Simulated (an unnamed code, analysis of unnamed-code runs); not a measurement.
# Li3VO4 (Pmn2_1):V_O (site 2), thermodynamic levels from a 128-atom cell

Charge states of V_O (site 2) in Li3VO4 (Pmn2_1), set against the band edges. Model: a cell of 128 host atoms with 1 O taken out.

Calculated with the unnamed code; place-levels on LDA runs: charge-transition levels and formation energies with image-charge correction and potential alignment at the atomic sites.

## (1) Set-up

The cell holds 127 atoms: 48 Li, 16 V and 63 O. Its edges and angles: a = 12.377 Å, b = 10.656 Å, c = 9.629 Å, α = 90.0°, β = 90.0°, γ = 90.0°. It derives from Li3VO4 (space group Pmn2_1). Nearest the centre at fractional (0.250, 0.568, 0.305): V8 at 1.70 Å, Li35 at 1.92 Å, Li34 at 1.92 Å, Li52 at 1.94 Å, O16 at 2.76 Å, O12 at 2.81 Å, O13 at 2.81 Å, Li37 at 2.89 Å.

Known beforehand: the electronic dielectric constant, (3.25, 3.13, 3.33), and the static one, (6.65, 6.29, 7.70), from a response run on this crystal (DFPT, PBEsol) at that run's own cell.

The cell's shortest repeat is 9.6 Å.

## (2) Charge states

Levels follow from differences of total energies between charge states, each relaxed by itself.

Random displacements of about 0.08 Å break the site symmetry at the start, so that the relaxation can reach a distorted minimum if there is one. Forces are taken at the zone centre alone. The cell holds 1 electron fewer than the neutral one, with a uniform background that keeps it neutral on the whole. The electron count is odd, so at least one spin is unpaired; this run locks the moment at 1 μB.

The sampling was tested on the host first: at the k-points planned (1x1x1 Gamma-centred) its energy lies 0.001 eV an atom from the dense-mesh value, under the bound of 0.02 eV set for this test; that bounds the host's error, not the defect's.

One state's input; the others differ in charge, spin, start and seed, and in occupations where the table says so.

File qp1_M1.relax_smeared/input.yaml:

```yaml
crystal:
  lattice:
    - [6.18849639, 0.0, 0.0]
    - [0.0, 5.3281041, 0.0]
    - [0.0, 0.0, 4.81457782]
  atoms:
    - { symbol: Li, position: [0.247425, 0.66717686, 0.01086476] }
    - { symbol: Li, position: [0.252575, 0.33282314, 0.51086476] }
    - { symbol: Li, position: [0.747425, 0.33282314, 0.51086476] }
    - { symbol: Li, position: [0.752575, 0.66717686, 0.01086476] }
    - { symbol: Li, position: [0.5, 0.16935852, 0.01129038] }
    - { symbol: Li, position: [0.0, 0.83064148, 0.51129038] }
    - { symbol: V, position: [0.0, 0.16893269, 0.00149756] }
    - { symbol: V, position: [0.5, 0.83106731, 0.50149756] }
    - { symbol: O, position: [0.2270665, 0.32074989, 0.11126628] }
    - { symbol: O, position: [0.0, 0.17122012, 0.64871975] }
    - { symbol: O, position: [0.7729335, 0.32074989, 0.11126628] }
    - { symbol: O, position: [0.2729335, 0.67925011, 0.61126628] }
    - { symbol: O, position: [0.7270665, 0.67925011, 0.61126628] }
    - { symbol: O, position: [0.5, 0.13528859, 0.61002623] }
    - { symbol: O, position: [0.0, 0.86471141, 0.11002623] }
    - { symbol: O, position: [0.5, 0.82877988, 0.14871975] }
  supercell: [2, 2, 2]
  defects: [{ vacancy: 45 }]
total_charge: 1
basis:
  ecutwfc: 420
  xc_grid: 2
hamiltonian:
  xc: lda
kpoints:
  mp_grid: { grid: [1, 1, 1] }
magnetization:
  spin_polarized: true
  initial_magnetization: 1
  spin_locking: { lock_magnetization: hard }
scf:
  occupations: { method: fermi_dirac, width: 0.01 }
  max_iter: 100
output:
  forces: true
  charged_corrections: { epsilon: [3.25, 3.13, 3.33], static_epsilon: [6.65, 6.29, 7.7] }
relax:
  f_tol: 0.01
  max_steps: 80
  random_displacement: { amplitude: 0.08, seed: 7 }
checkpoint:
  write: "../qp1_M1.relax_smeared.run"
  compress: false
  write_wavefunctions: true
  write_every: 100000
```

Launch:

```bash
$ dft run input.yaml --threads 4 --pin off --max-ram 7536MiB --backend cpu --events-out ev --progress --plain --runs-dir out
```

The run of this state that the levels use, under LDA:

File qp1_M1.point/input.yaml:

```yaml
crystal:
  checkpoint: "../qp1_M1.relax_smeared.run"
  host: checkpoint
total_charge: 1
basis:
  ecutwfc: 420
  xc_grid: 2
hamiltonian:
  xc: lda
kpoints:
  mp_grid: { grid: [1, 1, 1] }
magnetization:
  spin_polarized: true
  initial_magnetization: 1
  spin_locking: { lock_magnetization: hard }
scf:
  occupations: { method: fermi_dirac, width: 0.01 }
  max_iter: 100
output:
  forces: true
  eigenvalues: true
  charged_corrections:
    epsilon: [3.25, 3.13, 3.33]
    static_epsilon: [6.65, 6.29, 7.7]
    defect_position: [0.25, 0.567644, 0.305013]
  eigenstates: { localisation: true }
  populations: true
  efg: {}
  band_densities: [{ bands: [v1, v1] }, { bands: [c1, c1] }]
  write_density: true
  write_potential: true
  volumetric_format: npy
checkpoint:
  write: "../qp1_M1.point.run"
  compress: false
  write_wavefunctions: false
  write_every: 100000
```

Relaxations under LDA at the zone centre alone; times on 4 threads of Intel Xeon 6975P-C (Granite Rapids), shared host:

| charge | moment (μB) | occupations | outcome | steps | largest displacement against the far atoms (Å) | time |
| --- | --- | --- | --- | --- | --- | --- |
| +1 | 1 | fermi-dirac | converged | 7 | 0.55 | 2 min |
| 0 | 0 | fermi-dirac | converged | 8 | 0.19 | 63 s |

Single points under LDA at the zone centre alone; times on 4 threads of Intel Xeon 6975P-C (Granite Rapids), shared host:

| charge | moment (μB) | occupations | outcome | time |
| --- | --- | --- | --- | --- |
| +1 | 1 | fermi-dirac | converged | 42 s |
| 0 | 0 | fermi-dirac | converged | 19 s |

Distances (Å) from the ideal centre to the nearest atoms after relaxation with LDA:

| charge | moment (μB) | 1. | 2. | 3. | 4. | 5. | 6. |
| --- | --- | --- | --- | --- | --- | --- | --- |
| 0 | 0 | V 1.90 | Li 1.99 | Li 2.00 | Li 2.10 | O 2.75 | O 2.81 |
| +1 | 1 | V 1.87 | Li 2.26 | Li 2.26 | Li 2.49 | O 2.74 | O 2.83 |

## (3) Levels against the band edges, LDA

A charged cell interacts with its images and the background, and its potential has another zero than the host's. place-levels removes the first by a point-charge model, screened by the static dielectric constant since the ions have relaxed around the charge, and the second by comparing potentials at atoms far from the defect.

The host is a run of the defect-free crystal in the same cutoffs, grids and k-points, so that basis and sampling errors cancel in part in the differences. The host is run in a cell of 16 atoms on a matching mesh. Its band edges are searched through the zone by a band path, so the gap is smaller than, or equal to, that on the mesh. Chemical potentials are energies per atom of O (O2 molecule), run with the same functional and cutoff.

File levels.point.yaml:

```yaml
host:
  run: host.point.run
states: [qp1_M1.point.run, q0.point.run]
geometry_from:
  qp1_M1.point.run: qp1_M1.relax_smeared.run
  q0.point.run: q0.relax_smeared.run
  host.point.run: host.relax.run
chemical_potentials:
  O:
    energy: -552.351713
    dataset: "<sha256 of the dataset>"
epsilon: [3.25, 3.13, 3.33]
static_epsilon: [6.65, 6.29, 7.7]
vertical:
  - { from: qp1_M1.point.run, to: qp1_M1.point_neutral.run }
```

Launch:

```bash
$ dft place-levels levels.point.yaml -- --threads 4 --pin off --max-ram 7536MiB
```

Numbers of over 12 decimals in the logs are rounded to 6 here.

Log:

```text
[... repeated set-up lines and file paths are left out, and long positions are rounded to six places ...]
(+1/0) 2.658 eV above the valence edge, 1.445 eV under the conduction edge
formation energy of charge +1: +3.356 eV with the Fermi level at the valence edge
formation energy of charge 0: +6.013 eV with the Fermi level at the valence edge
vertical +1 to 0: no energy, since no alignment is typed
  the change from vertical[0].from (qp1_M1.point.run) to vertical[0].to (qp1_M1.point_neutral.run): by its potential at epsilon [3.25, 3.13, 3.33] it stands at 0.250 0.492 0.261, with an rms radius of about 2.1 Å (1.4 1.1 1.2 Å across the planes of the cell's [...]
  edges by lda, gap 4.103 eV; the host is sampled to repeats of 9.63 Å
  the defect's cells are sampled to repeats of 9.63 Å, like sampling
  charge +1: -90579.2876 eV with its correction of +0.192 eV, at epsilon [6.65, 6.29, 7.7], aligned at sites: -0.0756 eV, mean over 84 atomic sites at or beyond 4.81 Å from the defect at [0.2500, 0.5676, 0.3050], with -0.003872 for the charge's moments and [...]
  charge 0: +0.000 eV for its dipole among its images, +0.001 omitted
  of states[0] (qp1_M1.point.run): its only k-point is the zone centre, where a defect's energies can be off by tenths of an eV or more: see "From the zone centre to a mesh" in the quickstart; [...]
  of states[1] (q0.point.run): its only k-point is the zone centre, where a defect's energies can be off by tenths of an eV or more: see "From the zone centre to a mesh" in the quickstart
  of vertical[0].from (qp1_M1.point.run): its only k-point is the zone centre, where a defect's energies can be off by tenths of an eV or more: see "From the zone centre to a mesh" in the quickstart; [...]
  of vertical[0].to (qp1_M1.point_neutral.run): its only k-point is the zone centre, where a defect's energies can be off by tenths of an eV or more: see "From the zone centre to a mesh" in the quickstart
```

Run time: 0.22 s. Hardware: 4 threads of Intel Xeon 6975P-C (Granite Rapids), shared host.

Levels between the charges placed, in eV above the valence top:

|  | gap (eV) | (+1/0) |
| --- | --- | --- |
| LDA | 4.10 | 2.66 |

Corrections by state:

| charge | moment (μB) | image terms and alignment (eV) | band filling (eV) | ε used | over the lowest of its charge, as the program ranks them, band filling apart (eV) |
| --- | --- | --- | --- | --- | --- |
| +1 | 1.0 | 0.192 | - | principal values (6.29, 6.65, 7.70) | 0.000 |
| 0 | 0.0 | 0.000 | - | - | 0.000 |

The charged structures listed were also run neutral, and place-levels reads from each pair, by the potential or the spins, how wide the charge is by which they differ; that can be the carrier of either run.

| charge | rms radius (Å) | spread where it is widest against the cell (Å) | wide from (Å) | reading |
| --- | --- | --- | --- | --- |
| +1 | 2.1 | 1.20 | 1.67 | narrow |

The neutral runs of these pairs need not share the spin of the lowest neutral state, and very wide values only mean spread over the cell.

From the program's caveats on the states, each cut to its opening words:

- charge +1 (1 μB), 0: its only k-point is the zone centre, where a defect's energies can be off by tenths of an eV or more
- charge +1 (1 μB): it set out from the moments of a save, which an earlier run chose
- charge +1 (1 μB): flagged: stability check not made

Chemical potentials of the elements' reference phases, run alike. Formation energies (elemental references), with the Fermi level at the valence top and at the conduction bottom (gap 4.10 eV):

| charge | at valence top (eV) | at conduction bottom (eV) | correction included (eV) |
| --- | --- | --- | --- |
| +1 | 3.36 | 7.46 | 0.19 |
| 0 | 6.01 | 6.01 | 0.00 |

Fermi level (eV), lowest formation energy (eV) and a bar from the least value:
```
     0.00       3.36 
     0.37       3.73 ####
     0.75       4.10 ########
     1.12       4.47 #############
     1.49       4.85 #################
     1.86       5.22 #####################
     2.24       5.60 #########################
     2.61       5.97 #############################
     2.99       6.01 ##############################
     3.36       6.01 ##############################
     3.73       6.01 ##############################
     4.10       6.01 ##############################
```

## (4) Summary of results

- gap of the host: 4.10 eV (LDA)
- level (plus 1/0): 2.66 eV above the valence top
- lowest of the charges placed, just above the valence top (0.02 eV): +1
- lowest of the charges placed, just below the conduction bottom (0.02 eV): 0
- lowest formation energy at mid-gap of the charges run, elemental references: 5.41 eV

**Reading.** Of the charges placed (0 and +1), the lowest changes at 2.66 eV (+1/0) above the valence top, in a gap of 4.10 eV. Charges above +1 and below 0 were not placed, so these runs say nothing of levels that involve them. States placed: +1 at 1 μB; 0 at 0 μB. Other spin states or structures, where not listed, weren't placed. Limits: sampling at the zone centre alone can move energies of charged and open-shell states by tenths of an eV or more in cells of this size; LDA makes the gap too small and tends to spread out bound carriers; where a gas molecule sets a chemical potential or the host's formation energy, its binding is uncorrected.

[Logs are printed without paths, hosts, clocks, repeated set-up lines and the standing remarks that a program may print on its own settings, such as how far it seeks lower states.]

[Hosts, paths, dates, database ids (printed as entryN), source tags and the programs' standing remarks are cut or masked in the printed files.]

[Where a table of states has a column of steps, it counts the stored structures, which are thinned; the runs took as many ionic steps or more.]

[A defect's name tells the site on which it was built; relaxed atoms can leave that site.]

[For some hosts the program warned that the k-mesh of the response run may be too coarse for force constants and the static dielectric constant; such warnings are not shown here.]
